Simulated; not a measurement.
# GdCuSi: which magnetic order is lowest

Does GdCuSi prefer parallel or opposed moments?

Program: an electronic-structure code. Level of theory: PBEsol with U = 4.8 eV on Gd f; plane-wave spin-polarised DFT, collinear, default PAW files, self-consistent single point. Results are calculated unless marked as measured.

In doubt: warnings of the run leave room for a lower electronic state (step 3), so energies may not be the lowest and differences between runs may mislead.

## Step 1: Set-up

Symmetry: P6_3/mmc, No. 194, hexagonal system. The conventional cell has a = 4.124 Å, b = 4.124 Å, c = 7.761 Å, α = 90.00°, β = 90.00°, γ = 120.00°. Nearest to Gd lie 6 Si at 3.07 Å and 6 Cu at 3.07 Å. Nearest to Si lie 3 Cu at 2.38 Å and 6 Gd at 3.07 Å. Nearest to Cu lie 3 Si at 2.38 Å and 6 Gd at 3.07 Å. Farther neighbours are not listed. That group holds within 0.01 Å; judged at 0.001 Å it is P-3m1 (No. 164).

## Step 2: Order 1, typed as ferro ++

The density is converged from the given moments; the state reached depends on that start.

All moments start parallel, the simplest order.

input.yaml reads:

```yaml
crystal:
  lattice:
    - [4.124157254, 0.0, 0.0]
    - [-2.062078627, 3.5716249512, 0.0]
    - [0.0, 0.0, 7.76089049]
  atoms:
    - { symbol: Gd, position: [0.0, 0.0, 0.0], spin: 7.0 }
    - { symbol: Gd, position: [0.0, 0.0, 0.5], spin: 7.0 }
    - { symbol: Si, position: [0.66666667, 0.33333333, 0.24952822] }
    - { symbol: Si, position: [0.33333333, 0.66666667, 0.75047178] }
    - { symbol: Cu, position: [0.33333333, 0.66666667, 0.2500878] }
    - { symbol: Cu, position: [0.66666667, 0.33333333, 0.7499122] }
magnetization:
  spin_polarized: true
kpoints:
  mp_grid: { grid: [10, 10, 6] }
hamiltonian:
  xc: pbesol
  hubbard:
    sites: [{ species: Gd, l: f, u_eff: 4.8 }]
    projectors: ortho-atomic
scf:
  occupations: { method: fermi_dirac, width: 0.15 }
checkpoint:
  write: ground.run
  compress: false
  write_wavefunctions: false
  write_every: 100000
```

The run is started by

```console
dft run input.yaml --threads 4 --pin off --max-ram 8192MiB --backend cpu --events-out ev --progress --plain --runs-dir out
```

Numbers of over 12 decimals in the logs are rounded to 6 here.

The program printed:

```text
band count auto-derived: 59 (N_el = 82.0; filled up to band 41; 58 by the electrons, moments and atoms)
Engine: dft, aarch64-unknown-linux-gnu
Pseudopotentials: kind: paw
Pseudopotential: Gd, paw, valence charge 18, recommended cutoff 420 eV (normal), Gd.paw
Pseudopotential: Si, paw, valence charge 4, recommended cutoff 420 eV (normal), Si.paw
Pseudopotential: Cu, paw, valence charge 19, recommended cutoff 420 eV (normal), Cu.paw
Functional definition: PBEsol
  exchange = pbesol_x
  correlation = pbesol_c
Crystal: 6 atoms, lattice volume = 114.317 Å³
Basis set: ecut = 420 eV, 2197 PW (Γ)
Bands: 59, of which v1, the nominal top of the filled ones, is band 41 counted from 1 (40 counted from 0)
Symmetry: 12 space group operations
Space group: P-3m1 (ITA 164), of the structure as read, at distance tolerance 4.9e-5 Å
Magnetic group: BNS 164.85 (UNI 1315), of the structure as read, at distance tolerance 4.9e-5 Å
k-points: 72 of 600
Non-local potential: Gd, projectors of the file, l = 0: 3, l = 1: 2, l = 2: 2, l = 3: 3
Non-local potential: Si, projectors of the file, l = 0: 2, l = 1: 2, l = 2: 2
Non-local potential: Cu, projectors of the file, l = 0: 3, l = 1: 2, l = 2: 3, l = 3: 1
PAW form: soft (Blöchl's): semilocal exchange-correlation on the pseudo side does not see the compensation charge
PAW frozen core: Gd, regenerated for the run's functional, and the local potential with it (the file was generated under x = pbe(κ = 0.804, μ = 0.219515), c = pbe(β = 0.066725))
PAW frozen core: Si, regenerated for the run's functional, and the local potential with it (the file was generated under x = pbe(κ = 0.804, μ = 0.219515), c = pbe(β = 0.066725))
PAW frozen core: Cu, regenerated for the run's functional, and the local potential with it (the file was generated under x = pbe(κ = 0.804, μ = 0.219515), c = pbe(β = 0.066725))
PAW one-centre angular grid: Gd, 590 points (default); XC on 64 Gauss nodes
PAW one-centre angular grid: Si, 110 points (default); XC on 64 Gauss nodes
PAW one-centre angular grid: Cu, 590 points (default); XC on 64 Gauss nodes
Initial density: superposition of atomic densities (chi_scale 0.1, normalization cell, long waves kept (reshape's long-wave potential 0.00 eV rms))
Starting moments: Σ|m| = 14 μB on 2 of 6 sites
Initial wavefunctions: pseudopotential atomic-orbital guess
Functional: x = pbesol(κ = 0.804, μ = 0.123457), c = pbesol(β = 0.046)
SCF iter   1: F=—  HF=-32904.509118 eV  |F-HF|=—  |Δ(HF+E_count)|=         —  Δρ=3.42e-1 (↑3.42e-1 ↓3.38e-1)  dr2=4.28e2  dr2_m=2.35e-1  M=13.861 μB ∫|m|=14.280 μB  β_m=0.30  ethr=3.10e-3  ⟨swp⟩=6.1  Hψ=31378  notcnv=0
Mixer restart at iter 1: flushing history
preconditioner: auto → Kerker (q_TF=auto, 2.581 Å⁻¹)  [metal: Δε(μ)=0.005 eV  Ē_g=10.173 eV  σ=0.150 eV  W_gap=0.01  n_scr=36 (ndim 8)  ℏωp=27.3 eV  f_vac=0.000  D(μ)=7.43/eV (n_scr^D=68)]
spin=Collinear: Kerker preconditioning applied to the charge; magnetization (m = ρ↑ − ρ↓) channel mixes plain (no charge-response kernel on spin).
SCF iter   2: F=—  HF=-32902.204921 eV  |F-HF|=—  |Δ(HF+E_count)|=    2.30e0  Δρ=1.55e-1 (↑1.52e-1 ↓1.55e-1)  dr2=5.50e1  dr2_m=4.06e-1  M=14.124 μB ∫|m|=14.280 μB  β_m=0.25  ethr=3.10e-3  ⟨swp⟩=4.1  Hψ=25010  notcnv=0
SCF iter   3: F=—  HF=-32881.441266 eV  |F-HF|=—  |Δ(HF+E_count)|=    2.08e1  Δρ=7.24e-2 (↑6.69e-2 ↓7.24e-2)  dr2=1.14e1  dr2_m=3.41e-1  M=14.178 μB ∫|m|=14.342 μB  β_m=0.43  ethr=3.10e-3  ⟨swp⟩=3.1  Hψ=23722  notcnv=0  defer=171
SCF iter   4: F=—  HF=-32879.809986 eV  |F-HF|=—  |Δ(HF+E_count)|=    1.63e0  Δρ=2.38e-2 (↑1.50e-2 ↓2.38e-2)  dr2=1.02e0  dr2_m=1.57e-1  M=14.342 μB ∫|m|=14.514 μB  β_m=0.71  ethr=3.10e-3  ⟨swp⟩=3.5  Hψ=23023  notcnv=0  defer=157
SCF iter   5: F=—  HF=-32880.932815 eV  |F-HF|=—  |Δ(HF+E_count)|=    1.12e0  Δρ=3.50e-2 (↑3.50e-2 ↓3.50e-2)  dr2=3.62e0  dr2_m=1.17e-2  M=14.395 μB ∫|m|=14.636 μB  β_m=0.58  ethr=1.24e-3  ⟨swp⟩=3.3  Hψ=19033  notcnv=0  defer=121  recentre
SCF iter   6: F=—  HF=-32880.182710 eV  |F-HF|=—  |Δ(HF+E_count)|=   7.50e-1  Δρ=1.09e-2 (↑5.73e-3 ↓1.09e-2)  dr2=1.88e-1  dr2_m=3.63e-2  M=14.375 μB ∫|m|=14.584 μB  β_m=0.79  ethr=1.24e-3  ⟨swp⟩=2.2  Hψ=15759  notcnv=0  defer=159
SCF iter   7: F=—  HF=-32880.345936 eV  |F-HF|=—  |Δ(HF+E_count)|=         —  Δρ=8.34e-3 (↑8.09e-3 ↓8.34e-3)  dr2=2.25e-1  dr2_m=4.98e-3  M=14.402 μB ∫|m|=14.628 μB  β_m=0.79  ethr=2.29e-4  ⟨swp⟩=2.0  Hψ=14688  notcnv=0  defer=120
Mixer restart at iter 7: flushing history
SCF iter   8: F=—  HF=-32880.457870 eV  |F-HF|=—  |Δ(HF+E_count)|=   1.12e-1  Δρ=1.44e-2 (↑1.44e-2 ↓1.41e-2)  dr2=5.28e-1  dr2_m=4.33e-4  M=14.446 μB ∫|m|=14.674 μB  β_m=0.51  ethr=2.29e-4  ⟨swp⟩=2.0  Hψ=16933  notcnv=0  defer=120  recentre
[...]
SCF iter  18: F=—  HF=-32880.316392 eV  |F-HF|=—  |Δ(HF+E_count)|=    1.14e0  Δρ=5.45e-3 (↑5.18e-3 ↓5.45e-3)  dr2=3.24e-2  dr2_m=1.92e-2  M=0.030 μB ∫|m|=14.496 μB  β_m=0.83  ethr=6.10e-5  ⟨swp⟩=4.4  Hψ=23721  notcnv=0  defer=320
SCF iter  19: F=—  HF=-32880.368808 eV  |F-HF|=—  |Δ(HF+E_count)|=   5.24e-2  Δρ=9.12e-3 (↑9.12e-3 ↓8.76e-3)  dr2=2.21e-1  dr2_m=1.56e-3  M=0.011 μB ∫|m|=14.512 μB  β_m=0.62  ethr=3.95e-5  ⟨swp⟩=2.6  Hψ=17820  notcnv=0  defer=288  recentre
SCF iter  20: F=—  HF=-32880.321938 eV  |F-HF|=—  |Δ(HF+E_count)|=   4.69e-2  Δρ=1.46e-3 (↑1.04e-3 ↓1.46e-3)  dr2=1.54e-3  dr2_m=1.06e-3  M=0.003 μB ∫|m|=14.528 μB  β_m=0.61  ethr=3.95e-5  ⟨swp⟩=2.8  Hψ=18398  notcnv=0  defer=105
SCF iter  21: F=—  HF=-32880.321511 eV  |F-HF|=—  |Δ(HF+E_count)|=   4.27e-4  Δρ=4.54e-4 (↑4.54e-4 ↓2.13e-4)  dr2=3.45e-4  dr2_m=1.11e-4  M=0.005 μB ∫|m|=14.522 μB  β_m=0.70  ethr=1.88e-6  ⟨swp⟩=2.0  Hψ=13238  notcnv=0  defer=105
SCF iter  22: F=—  HF=-32880.321623 eV  |F-HF|=—  |Δ(HF+E_count)|=         —  Δρ=8.68e-5 (↑5.17e-5 ↓8.68e-5)  dr2=1.34e-5  dr2_m=1.70e-6  M=-0.000 μB ∫|m|=14.528 μB  ethr=4.21e-7  ⟨swp⟩=2.3  Hψ=12004  notcnv=0  defer=105
Mixer restart at iter 22: flushing history
SCF iter  23: F=—  HF=-32880.335732 eV  |F-HF|=—  |Δ(HF+E_count)|=         —  Δρ=2.74e-6 (↑2.32e-6 ↓2.74e-6)  dr2=4.15e-8  dr2_m=1.69e-9  M=14.439 μB ∫|m|=14.676 μB  β_m=0.70  ethr=2.73e-9  ⟨swp⟩=6.2  Hψ=26288  notcnv=0  defer=41
SCF iter  24: F=—  HF=-32880.335732 eV  |F-HF|=—  |Δ(HF+E_count)|=   6.43e-9  Δρ=4.02e-6 (↑4.02e-6 ↓2.80e-6)  dr2=4.17e-8  dr2_m=7.00e-10  M=14.439 μB ∫|m|=14.676 μB  β_m=0.81  ethr=5.06e-11  ⟨swp⟩=2.0  Hψ=14558  notcnv=0  defer=41
SCF iter  25: F=—  HF=-32880.335732 eV  |F-HF|=—  |Δ(HF+E_count)|=   1.80e-8  Δρ=6.31e-6 (↑5.73e-6 ↓6.31e-6)  dr2=1.05e-7  dr2_m=1.21e-10  M=14.439 μB ∫|m|=14.676 μB  β_m=0.58  ethr=5.06e-11  ⟨swp⟩=2.0  Hψ=14437  notcnv=0  defer=41  recentre
SCF iter  26: F=-32880.335732 eV  HF=-32880.335732 eV  |F-HF|=4.23e-9  |Δ(HF+E_count)|=   2.13e-8  Δρ=1.15e-6 (↑1.15e-6 ↓8.77e-7)  dr2=4.32e-9  dr2_m=5.40e-11  M=14.439 μB ∫|m|=14.676 μB  ethr=5.06e-11  ⟨swp⟩=1.1  Hψ=23487  notcnv=0
SCF 1 converged in 26 iterations: F = -32880.335732 eV  dr2 = 4.32e-9
  greatest PAW one-centre occupation: 1.000 electrons in one spin orbital (limit 2), on the Cu atom at site 5 (counted from 0), in its partial waves of l = 0
SCF converged after 26 iterations
Magnetization: 14.4390 μB (48.2195 up, 33.7805 down)
Absolute magnetization: 14.6832 μB (∫|ρ↑−ρ↓|, with the PAW one-centre terms)
Spin contamination: 0.0975 ħ² per cell (⟨S²⟩ above its minimum at these occupations)
Per-site moments (μB) at R_I (Å): [(7.093122, 1.266034), (7.094197, 1.266810), (-0.035424, 0.982198), (-0.035424, 0.982198), (-0.00505329, 0.982198), (-0.00505329, 0.982198)]
Free energy (F): -32880.335732 eV
Harris-Foulkes:  -32880.335732 eV  (|F-HF|=4.23e-9)
Internal energy: -32880.117734 eV  (E = F + TS)
E sigma→0 (E₀):  -32880.226733 eV
Entropy (-TS):   -0.217998 eV (-36.333 meV/atom)
Fermi energy:    12.728823 eV
--- Per-component energies (eV) ---
  E_band       = -899.602506
  E_kinetic    = 1493.140037
  E_local      = -14543.672972  (includes V_loc(G=0)·N_el)
  E_nonlocal   = 1401.136847
  E_hartree    = 6358.568418
  E_xc         = -755.411636
  E_vxc        = -835.310545  (∫ρ·V_xc dr)
  E_hubbard    = 0.185608  (on-site DFT+U / exact-exchange correction)
  E_vhub       = -33.346620  (the Hubbard potential's part of the band-sum identity)
  E_paw        = -16933.699901  (= ΣΔE_a)
  E_vpaw       = -1098.693079  (= ΣTr[D̂ρ^β])
  E_aug_tail   = 0.000518  (compensation charges beyond the density's cutoff)
  E_ewald      = -9902.162520
  E_core_change = 1.797867  (= ΣΔE_core)
  E_smearing   = -0.217998  (= −TS)
  E_closure    = 0.000000  (closes the sum)
  Σ components = -32880.335732   (vs F -32880.335732, Δ=0.00e0)
Occupation matrices written to <dir>
```

Run time: 48 s. Hardware: 4 threads of Arm Neoverse V1, shared host; peak memory 1.4 GiB.

In the SCF lines HF is the Harris–Foulkes energy and dr2 the Hartree energy of the density residual, in eV; the loop may stop once dr2 is under the threshold and the program's other checks hold. Hψ counts applications of the Hamiltonian.

Site moment by atom:

| atom | site moment (μB) |
| --- | --- |
| Gd1 | 7.09 |
| Gd2 | 7.09 |
| Si3 | -0.04 |
| Si4 | -0.04 |
| Cu5 | -0.01 |
| Cu6 | -0.01 |

The run ends ferromagnetic, with moments up to 7.09 μB.

## Step 3: Run 2 (antiferro +−)

Now an order with opposed moments, at the same cutoff and smearing.

input.yaml: that of step 2 with these lines changed.

```diff
@@ -7,3 +7,3 @@
     - { symbol: Gd, position: [0.0, 0.0, 0.0], spin: 7.0 }
-    - { symbol: Gd, position: [0.0, 0.0, 0.5], spin: 7.0 }
+    - { symbol: Gd, position: [0.0, 0.0, 0.5], spin: -7.0 }
     - { symbol: Si, position: [0.66666667, 0.33333333, 0.24952822] }
```

The program printed:

```text
[...]
Crystal: 6 atoms, lattice volume = 114.317 Å³
Basis set: ecut = 420 eV, 2197 PW (Γ)
Bands: 59, of which v1, the nominal top of the filled ones, is band 41 counted from 1 (40 counted from 0)
Symmetry: 12 space group operations
[...]
k-points: 72 of 600
[...]
Starting moments: Σ|m| = 14 μB on 2 of 6 sites
Starting magnetic order: compensated ferrimagnet; no operation exchanges its spin sublattices
[...]
SCF iter   1: F=—  HF=-32904.538814 eV  |F-HF|=—  |Δ(HF+E_count)|=         —  Δρ=3.39e-1 (↑3.39e-1 ↓3.39e-1)  dr2=4.27e2  dr2_m=2.34e-1  M=0.002 μB ∫|m|=14.362 μB  β_m=0.30  ethr=3.10e-3  ⟨swp⟩=6.2  Hψ=32294  notcnv=0
[...]
SCF iter  16: F=-32880.321629 eV  HF=-32880.321629 eV  |F-HF|=1.49e-8  |Δ(HF+E_count)|=   1.78e-9  Δρ=1.44e-6 (↑1.25e-6 ↓1.44e-6)  dr2=1.06e-8  dr2_m=2.89e-10  M=-0.002 μB ∫|m|=14.529 μB  ethr=6.37e-11  ⟨swp⟩=7.7  Hψ=27854  notcnv=0
SCF 1 converged in 16 iterations: F = -32880.321629 eV  dr2 = 1.06e-8
[...]
WARN: an SCF from ferromagnetic starting moments (-7.00, -7.00, 0.00, 0.00, 0.00, 0.00 Bohr magnetons, atom by atom) was not made, by what the run has read of turns of its moments that order reads lower: the deck asks for what bars it, or types moments that do (magnetization.spin_polarized, in the input reference, names some of the keys), or the run goes by scf.lower_state_search: light, the default, which as a rule tries one only behind a close that has lost an order of both signs, or on which an open d or half-filled 4f shell of a PAW file has lost a moment that was set nearer to Hund's than to what is left; [rest of the remark cut]
SCF converged after 16 iterations
Magnetization: -0.0023 μB (40.9989 up, 41.0011 down)
Absolute magnetization: 14.5487 μB (∫|ρ↑−ρ↓|, with the PAW one-centre terms)
[...]
Per-site moments (μB) at R_I (Å): [(7.081664, 1.266034), (-7.082672, 1.266810), (-1.3939330963100121e-5, 0.982198), (-1.3939330963381672e-5, 0.982198), (-5.9349463622994166e-5, 0.982198), (-5.9349463622496524e-5, 0.982198)]
Free energy (F): -32880.321629 eV
[...]
Internal energy: -32880.108213 eV  (E = F + TS)
E sigma→0 (E₀):  -32880.214921 eV
Entropy (-TS):   -0.213416 eV (-35.569 meV/atom)
Fermi energy:    12.766691 eV
[...]
Occupation matrices written to <dir>
```

Wall time 30 s (4 threads); peak memory 1.2 GiB.

Site moment by atom:

| atom | site moment (μB) |
| --- | --- |
| Gd1 | 7.08 |
| Gd2 | -7.08 |
| Si3 | 0.00 |
| Si4 | 0.00 |
| Cu5 | 0.00 |
| Cu6 | 0.00 |

The run ends antiferromagnetic, with moments up to 7.08 μB, 2.35 meV an atom above the first run in free energy.

(Continued in part 2 of 2.)

[Logs and program files are shortened in this print: banners, set-up blocks, solver, clock and traceback lines can be left out without a mark of their own.]

[Logs are printed without paths, hosts, clocks, repeated set-up lines and the standing remarks that a program may print on its own settings, such as how far it seeks lower states.]

[Hosts, paths, dates, database ids (printed as entryN), source tags and the programs' standing remarks are cut or masked in the printed files.]

[Where a cell is said to come from a database of computed structures, the database is the Materials Project.]
